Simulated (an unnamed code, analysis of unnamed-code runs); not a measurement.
**A hop of O in RbIO3 (R3m), charge 0**

Aim: the barrier of one jump in RbIO3 (R3m) at charge 0: V_O hop (2.8 Å). The model is a cell of 60 host atoms with 1 O taken out; O is the atom that moves.

Method: plane-wave PAW DFT, PBEsol; nudged elastic band between two relaxed defect structures, in the unnamed code.

This is a report of a sequence of runs, with most program output left out.

## Step 1: Starting point

The cell holds 59 atoms: 12 Rb, 12 I and 35 O. Cell: a = 10.058 Å, b = 10.058 Å, c = 12.619 Å, α = 71.7°, β = 71.7°, γ = 65.8°. It derives from RbIO3 (space group R3m). Nearest the centre at fractional (0.410, 0.148, 0.555): I40 at 1.18 Å, O57 at 1.38 Å, O51 at 2.41 Å, Rb1 at 2.86 Å, O23 at 2.89 Å, Rb33 at 3.06 Å, O45 at 3.63 Å, O15 at 3.63 Å.

The cell's shortest repeat is 10.1 Å.

## Step 2: Relaxation of the start point, charge 0

The ends come first: from an unrelaxed start the top is counted from too high an energy, and the barrier comes out too low. Small random displacements break the symmetry of the ideal sites, so that the defect can distort if it gains by it.

The input, q0.start/input.yaml:

```yaml
crystal:
  lattice:
    - [-3.15487098, 5.46439688, 7.83266062]
    - [6.30974197, 5.0e-08, 7.83266065]
    - [6.30974197, 10.92879367, -7.0e-08]
  atoms:
    - { symbol: Rb, position: [0.25717689, 0.25717689, 0.37141155] }
    - { symbol: Rb, position: [0.25717689, 0.59051023, 0.03807822] }
    - { symbol: Rb, position: [0.25717689, 0.92384356, 0.20474489] }
    - { symbol: Rb, position: [0.75717689, 0.09051023, 0.28807822] }
    - { symbol: Rb, position: [0.75717689, 0.42384356, 0.45474489] }
    - { symbol: Rb, position: [0.75717689, 0.75717689, 0.12141155] }
    - { symbol: I, position: [0.00137514, 0.00137514, 0.49931243] }
    - { symbol: I, position: [0.00137514, 0.33470847, 0.1659791] }
    - { symbol: I, position: [0.00137514, 0.6680418, 0.33264576] }
    - { symbol: I, position: [0.50137514, 0.1680418, 0.08264576] }
    - { symbol: I, position: [0.50137514, 0.50137514, 0.24931243] }
    - { symbol: I, position: [0.50137514, 0.83470847, 0.4159791] }
    - { symbol: O, position: [0.29807867, 0.26011997, 0.11045034] }
    - { symbol: O, position: [0.29807867, 0.59345331, 0.27711701] }
    - { symbol: O, position: [0.29807867, 0.92678664, 0.44378367] }
    - { symbol: O, position: [0.79807867, 0.09345331, 0.02711701] }
    - { symbol: O, position: [0.79807867, 0.42678664, 0.19378367] }
    - { symbol: O, position: [0.79807867, 0.76011997, 0.36045034] }
    - { symbol: O, position: [0.01960965, 0.20525566, 0.30454916] }
    - { symbol: O, position: [0.01960965, 0.538589, 0.47121583] }
    - { symbol: O, position: [0.01960965, 0.87192233, 0.13788249] }
    - { symbol: O, position: [0.51960965, 0.038589, 0.22121583] }
    - { symbol: O, position: [0.51960965, 0.37192233, 0.38788249] }
    - { symbol: O, position: [0.51960965, 0.70525566, 0.05454916] }
    - { symbol: O, position: [0.01960965, 0.20525566, 0.08301818] }
    - { symbol: O, position: [0.01960965, 0.538589, 0.24968485] }
    - { symbol: O, position: [0.01960965, 0.87192233, 0.41635152] }
    - { symbol: O, position: [0.51960965, 0.038589, -0.00031515] }
    - { symbol: O, position: [0.51960965, 0.37192233, 0.16635152] }
    - { symbol: O, position: [0.51960965, 0.70525566, 0.33301818] }
    - { symbol: Rb, position: [0.25717689, 0.25717689, 0.87141155] }
    - { symbol: Rb, position: [0.25717689, 0.59051023, 0.53807822] }
    - { symbol: Rb, position: [0.25717689, 0.92384356, 0.70474489] }
    - { symbol: Rb, position: [0.75717689, 0.09051023, 0.78807822] }
    - { symbol: Rb, position: [0.75717689, 0.42384356, 0.95474489] }
    - { symbol: Rb, position: [0.75717689, 0.75717689, 0.62141155] }
    - { symbol: I, position: [0.00137514, 0.00137514, 0.99931243] }
    - { symbol: I, position: [0.00137514, 0.33470847, 0.6659791] }
    - { symbol: I, position: [0.00137514, 0.6680418, 0.83264576] }
    - { symbol: I, position: [0.50137514, 0.1680418, 0.58264576] }
    - { symbol: I, position: [0.50137514, 0.50137514, 0.74931243] }
    - { symbol: I, position: [0.50137514, 0.83470847, 0.9159791] }
    - { symbol: O, position: [0.29807867, 0.59345331, 0.77711701] }
    - { symbol: O, position: [0.29807867, 0.92678664, 0.94378367] }
    - { symbol: O, position: [0.79807867, 0.09345331, 0.52711701] }
    - { symbol: O, position: [0.79807867, 0.42678664, 0.69378367] }
    - { symbol: O, position: [0.79807867, 0.76011997, 0.86045034] }
    - { symbol: O, position: [0.01960965, 0.20525566, 0.80454916] }
    - { symbol: O, position: [0.01960965, 0.538589, 0.97121583] }
    - { symbol: O, position: [0.01960965, 0.87192233, 0.63788249] }
    - { symbol: O, position: [0.51960965, 0.038589, 0.72121583] }
    - { symbol: O, position: [0.51960965, 0.37192233, 0.88788249] }
    - { symbol: O, position: [0.51960965, 0.70525566, 0.55454916] }
    - { symbol: O, position: [0.01960965, 0.20525566, 0.58301818] }
    - { symbol: O, position: [0.01960965, 0.538589, 0.74968485] }
    - { symbol: O, position: [0.01960965, 0.87192233, 0.91635152] }
    - { symbol: O, position: [0.51960965, 0.038589, 0.49968485] }
    - { symbol: O, position: [0.51960965, 0.37192233, 0.66635152] }
    - { symbol: O, position: [0.51960965, 0.70525566, 0.83301818] }
basis:
  ecutwfc: 420
  xc_grid: 2
hamiltonian:
  xc: pbesol
kpoints:
  mp_grid: { grid: [1, 1, 1], shift: [0.25, 0.25, 0.25] }
scf:
  occupations: { method: fixed }
  max_iter: 150
output:
  forces: true
relax:
  f_tol: 0.02
  max_steps: 70
  random_displacement: { amplitude: 0.03, seed: 6377 }
```

On the command line:

```
> dft run input.yaml --threads 32 --pin off --max-ram 131891MiB --backend cuda --events-out ev --progress --plain --runs-dir out
```

The job ended after 4.6 s (1 × NVIDIA GB200 with 32 threads of Arm Neoverse V2, shared host; peak memory 1.4 GiB; 18 s of CPU time).

Relaxation path:

```tsv
step	energy less that of the first step (eV)	largest force component (eV/Å)
1	0.0000	1.8212
2	-0.4745	0.4801
3	-0.5976	0.2449
4	-0.5966	0.2437
5	-0.6366	0.0501
6	-0.6391	0.0426
7	-0.6407	0.0261
8	-0.6411	0.0146
```

Relaxation step 4 was tried and not accepted.

The atoms that moved most (Å, from the sites as typed, ahead of the random displacement, the mean shift of all atoms taken out):

```tsv
atom	dx	dy	dz	length
O51	0.144	-0.011	-0.148	0.207
I40	0.126	-0.079	-0.128	0.196
O57	0.065	-0.094	-0.142	0.182
O54	-0.091	0.062	0.127	0.168
O48	-0.069	0.045	0.135	0.158
Rb32	0.039	-0.034	0.138	0.147
O20	-0.072	0.078	0.083	0.134
O23	0.106	-0.057	-0.050	0.130
```

Neighbours of O57 at the end:

```tsv
atom	distance (Å)
I40	1.894
I12	2.582
O51	2.907
Rb4	3.058
Rb1	3.086
O15	3.101
O53	3.139
Rb36	3.204
Rb33	3.247
```

This step gave:

* free energy: -147389.7135 eV
* r.m.s. move of the farther half of the atoms: 0.05849 Å
* largest move from the ideal geometry of this structure, a common shift of the far atoms taken out: 0.2185 Å

The relaxation gained 0.641 eV and ended with a largest force component of 0.015 eV/Å.

## Step 3: Relaxation of the end point, charge 0

The end point is relaxed in the same cell and settings, so that the two energies compare. Atoms more than 3.2 Å from the middle of the hop start where the first relaxation left them, the nearer ones on or close to their ideal places, with small random displacements.

The input, q0.end/input.yaml:

```yaml
crystal:
  lattice:
    - [-3.15487098, 5.46439688, 7.83266062]
    - [6.30974197, 5.0e-08, 7.83266065]
    - [6.30974197, 10.92879367, -7.0e-08]
  atoms:
    - { symbol: Rb, position: [0.25717689, 0.25717689, 0.37141155] }
    - { symbol: Rb, position: [0.2527997, 0.59351326, 0.03850131] }
[... 9 atom lines left out ...]
    - { symbol: I, position: [0.50329159, 0.83450247, 0.41665948] }
[... 2 atom lines left out ...]
    - { symbol: O, position: [0.29975696, 0.92117893, 0.43884337] }
[... 7 atom lines left out ...]
    - { symbol: O, position: [0.51960965, 0.37192233, 0.38788249] }
[... 9 atom lines left out ...]
    - { symbol: Rb, position: [0.25717689, 0.92384356, 0.70474489] }
[... 4 atom lines left out ...]
    - { symbol: I, position: [0.00768335, 0.33674495, 0.66347892] }
[... 1 atom line left out ...]
    - { symbol: I, position: [0.50137514, 0.1680418, 0.58264576] }
[... 4 atom lines left out ...]
    - { symbol: O, position: [0.808042, 0.08698541, 0.5300102] }
[... 5 atom lines left out ...]
    - { symbol: O, position: [0.51960965, 0.038589, 0.72121583] }
[... 2 atom lines left out ...]
    - { symbol: O, position: [0.03676302, 0.2036197, 0.58002124] }
[... 2 atom lines left out ...]
    - { symbol: O, position: [0.300971, 0.257365, 0.610416] }
    - { symbol: O, position: [0.50651272, 0.37661997, 0.66840824] }
    - { symbol: O, position: [0.51662313, 0.70445631, 0.83352566] }
basis:
  ecutwfc: 420
  xc_grid: 2
hamiltonian:
  xc: pbesol
kpoints:
  mp_grid: { grid: [1, 1, 1], shift: [0.25, 0.25, 0.25] }
scf:
  occupations: { method: fixed }
  max_iter: 150
output:
  forces: true
relax:
  f_tol: 0.02
  max_steps: 70
  random_displacement: { amplitude: 0.01, seed: 6377 }
```

Elapsed: 6.4 s, on 1 × NVIDIA GB200 with 32 threads; peak memory 1.5 GiB; 28 s of CPU time.

The steps of the relaxation:

```tsv
step	energy less that of the first step (eV)	largest force component (eV/Å)
1	0.0000	1.8141
2	-0.4445	0.5809
3	-0.5488	0.2552
4	-0.5782	0.0959
5	-0.5933	0.1090
6	-0.6043	0.1088
7	-0.6075	0.0518
8	-0.6054	0.0826
9	-0.6085	0.0371
10	-0.6085	0.0227
11	-0.6080	0.0276
12	-0.6088	0.0051
```

Relaxation steps 8, 11 were tried and not accepted.

The atoms that moved most (Å, from the sites as typed, ahead of the random displacement):

```tsv
atom	dx	dy	dz	length
O54	0.141	-0.131	-0.233	0.302
O15	0.181	0.106	0.176	0.274
Rb4	-0.150	-0.129	0.187	0.273
Rb32	-0.157	0.102	-0.197	0.272
O45	-0.105	-0.149	-0.142	0.232
O57	-0.076	-0.138	-0.165	0.228
Rb36	-0.110	0.182	-0.042	0.217
I40	-0.140	-0.073	-0.142	0.212
```

Neighbours of O57 at the end:

```tsv
atom	distance (Å)
I40	1.895
I38	2.589
O51	2.915
Rb32	3.056
Rb1	3.064
O48	3.129
O54	3.154
Rb33	3.229
Rb31	3.260
O23	3.288
```

Read from the output:

| Quantity | Value |
| --- | --- |
| free energy | -147389.7334 eV |
| r.m.s. move of the farther half of the atoms | 0.06338 Å |
| largest move from the ideal geometry of this structure, a common shift of the far atoms taken out | 0.2565 Å |

The relaxation gained 0.609 eV and ended with a largest force component of 0.0051 eV/Å. The end lies 0.020 eV below the start.

## Step 4: Nudged elastic band, charge 0

5 movable images are laid between the ends on a pair-potential path, which keeps atoms from colliding in the first guess. Each image feels the true force across the path and a spring force along it. The highest image is set to climb to the top of the path.

This step: plane-wave PAW DFT, PBEsol; nudged elastic band between two relaxed defect structures.

The input, q0.neb/input.yaml:

```yaml
crystal:
  lattice:
    - [-3.15487098, 5.46439688, 7.83266062]
    - [6.30974197, 5.0e-08, 7.83266065]
    - [6.30974197, 10.92879367, -7.0e-08]
  atoms:
    - { symbol: Rb, position: [0.26087364, 0.25357258, 0.36239226] }
    - { symbol: Rb, position: [0.25370534, 0.59298824, 0.03788625] }
    - { symbol: Rb, position: [0.25647953, 0.92599123, 0.2025142] }
    - { symbol: Rb, position: [0.75163125, 0.09073343, 0.29785672] }
    - { symbol: Rb, position: [0.75161947, 0.41652335, 0.45665711] }
    - { symbol: Rb, position: [0.75830113, 0.75600465, 0.12110299] }
    - { symbol: I, position: [0.01097401, -0.00289175, 0.4978754] }
    - { symbol: I, position: [-0.0004323, 0.33479439, 0.16602097] }
    - { symbol: I, position: [0.00315195, 0.66655097, 0.33424847] }
    - { symbol: I, position: [0.50366848, 0.16756756, 0.08139629] }
    - { symbol: I, position: [0.49760065, 0.50482339, 0.24771635] }
    - { symbol: I, position: [0.50419723, 0.83397744, 0.41604442] }
    - { symbol: O, position: [0.29954177, 0.25673706, 0.11100257] }
    - { symbol: O, position: [0.29551339, 0.60385251, 0.26949288] }
    - { symbol: O, position: [0.30066261, 0.92065391, 0.43822831] }
    - { symbol: O, position: [0.79501744, 0.10078379, 0.02204779] }
    - { symbol: O, position: [0.79594017, 0.42247084, 0.19671437] }
    - { symbol: O, position: [0.79972856, 0.75442734, 0.37074842] }
    - { symbol: O, position: [0.02249079, 0.20434467, 0.30389349] }
    - { symbol: O, position: [0.03405603, 0.53444595, 0.47086162] }
    - { symbol: O, position: [0.00989613, 0.87607483, 0.13926096] }
    - { symbol: O, position: [0.52498238, 0.03836827, 0.22018715] }
    - { symbol: O, position: [0.50536856, 0.37956099, 0.3895312] }
    - { symbol: O, position: [0.52893246, 0.7033206, 0.05179191] }
    - { symbol: O, position: [0.0193391, 0.20519678, 0.08271555] }
    - { symbol: O, position: [0.01661681, 0.53765676, 0.25257214] }
    - { symbol: O, position: [0.02639441, 0.86723208, 0.41594812] }
    - { symbol: O, position: [0.52091174, 0.03720029, -0.00034031] }
    - { symbol: O, position: [0.51483162, 0.37348263, 0.16693113] }
    - { symbol: O, position: [0.52912246, 0.70083166, 0.33356415] }
    - { symbol: Rb, position: [0.25838615, 0.25417835, 0.88008435] }
    - { symbol: Rb, position: [0.26128611, 0.60371431, 0.53268075] }
    - { symbol: Rb, position: [0.2600199, 0.91976736, 0.70624629] }
    - { symbol: Rb, position: [0.749658, 0.09002337, 0.78123625] }
    - { symbol: Rb, position: [0.7562057, 0.42609122, 0.95402955] }
    - { symbol: Rb, position: [0.75229994, 0.76736369, 0.61950389] }
    - { symbol: I, position: [-0.00262808, 0.00296521, 0.99887525] }
    - { symbol: I, position: [0.008589, 0.33621993, 0.66286386] }
    - { symbol: I, position: [0.00232181, 0.66789148, 0.82958242] }
    - { symbol: I, position: [0.47952808, 0.17326124, 0.5860881] }
    - { symbol: I, position: [0.49830195, 0.50275783, 0.74950159] }
    - { symbol: I, position: [0.49912202, 0.83492622, 0.91467425] }
    - { symbol: O, position: [0.29601155, 0.59790189, 0.78164991] }
    - { symbol: O, position: [0.295178, 0.91746576, 0.95192676] }
    - { symbol: O, position: [0.80894765, 0.08646039, 0.52939514] }
    - { symbol: O, position: [0.80532867, 0.42034145, 0.69132105] }
    - { symbol: O, position: [0.79906065, 0.75754737, 0.85141088] }
    - { symbol: O, position: [0.03570514, 0.20612639, 0.80040182] }
    - { symbol: O, position: [0.01566627, 0.54036499, 0.97015278] }
    - { symbol: O, position: [0.03340651, 0.86693509, 0.63675658] }
    - { symbol: O, position: [0.49819688, 0.04087209, 0.73071541] }
    - { symbol: O, position: [0.52049976, 0.37150777, 0.88730812] }
    - { symbol: O, position: [0.51862916, 0.70581054, 0.55630669] }
    - { symbol: O, position: [0.03766866, 0.20309468, 0.57940618] }
    - { symbol: O, position: [0.02987097, 0.53461192, 0.74616795] }
    - { symbol: O, position: [0.01415886, 0.87307004, 0.91696588] }
    - { symbol: O, position: [0.50100622, 0.03877283, 0.50016676] }
    - { symbol: O, position: [0.50741837, 0.37609494, 0.66779318] }
    - { symbol: O, position: [0.51752877, 0.70393128, 0.8329106] }
basis:
  ecutwfc: 420
  xc_grid: 2
hamiltonian:
  xc: pbesol
kpoints:
  mp_grid: { grid: [1, 1, 1], shift: [0.25, 0.25, 0.25] }
scf:
  occupations: { method: fixed }
  max_iter: 150
output:
  forces: true
neb:
  images: 5
  f_tol: 0.04
  climbing: true
  initial_path: idpp
  max_iterations: 45
  order_check: false
  final_atoms:
    - { symbol: Rb, position: [0.24409538, 0.26682364, 0.36740364] }
    - { symbol: Rb, position: [0.25660541, 0.59157352, 0.03667965] }
[... 9 atom lines left out ...]
    - { symbol: I, position: [0.50396984, 0.84045354, 0.41611731] }
[... 2 atom lines left out ...]
    - { symbol: O, position: [0.30191823, 0.94001954, 0.44617188] }
[... 7 atom lines left out ...]
    - { symbol: O, position: [0.52475262, 0.36121831, 0.37981799] }
[... 9 atom lines left out ...]
    - { symbol: Rb, position: [0.25271041, 0.92282275, 0.70829539] }
[... 4 atom lines left out ...]
    - { symbol: I, position: [0.00261748, 0.32852828, 0.66329315] }
[... 1 atom line left out ...]
    - { symbol: I, position: [0.50051473, 0.14936912, 0.57504181] }
[... 4 atom lines left out ...]
    - { symbol: O, position: [0.80090421, 0.07447412, 0.51861229] }
[... 5 atom lines left out ...]
    - { symbol: O, position: [0.52100992, 0.01925506, 0.72010882] }
[... 2 atom lines left out ...]
    - { symbol: O, position: [0.00512492, 0.20410257, 0.58248414] }
[... 2 atom lines left out ...]
    - { symbol: O, position: [0.29059661, 0.24525276, 0.60166187] }
    - { symbol: O, position: [0.51589569, 0.38003949, 0.66764077] }
    - { symbol: O, position: [0.52220481, 0.69608154, 0.84008266] }
```

The job ended after 20 s (1 × NVIDIA GB200 with 32 threads; peak memory 2.3 GiB; 94 s of CPU time).

Images along the path:

```tsv
image	path (Å)	energy (eV)	O57: x, y, z (Å)
0	0.000	0.0000	1.820, 8.204, 4.228
1	0.683	0.0463	2.224, 8.076, 3.927
2	1.366	0.1698	2.713, 7.955, 3.707
3	2.049	0.2992	3.338, 7.876, 3.584
4	2.678	0.1696	3.766, 7.900, 3.625
5	3.307	0.0394	4.083, 8.026, 3.887
6	3.935	-0.0198	4.427, 8.163, 4.197
```

Numbers from this step:

```yaml
free_energy: -147389.4143 eV
barrier_forward: 0.2992 eV
barrier_backward: 0.3190 eV
end_less_start: -0.01981 eV
hop_length: 2.608 Å
```

Track of the atom that was set to move:

```tsv
image	x (Å)	y (Å)	z (Å)	nearest neighbour	distance (Å)
0	1.82	8.204	4.228	I	1.894
1	2.224	8.076	3.927	I	1.89
2	2.713	7.955	3.707	I	1.885
3	3.338	7.876	3.584	I	1.882
4	3.766	7.9	3.625	I	1.888
5	4.083	8.026	3.887	I	1.89
6	4.427	8.163	4.197	I	1.895
```

The band met its tolerance of 0.04 eV/Å after 14 iterations, with image 3 on top (the start counts as 0). O57, which moves farthest between the ends, has 1 I at 1.89 Å nearest at the start and 1 I at 1.88 Å at the top.

[end of part 1 of 2]

[Logs are printed without paths, hosts, clocks, repeated set-up lines and the standing remarks that a program may print on its own settings, such as how far it seeks lower states.]

[Hosts, paths, dates, database ids (printed as entryN), source tags and the programs' standing remarks are cut or masked in the printed files.]
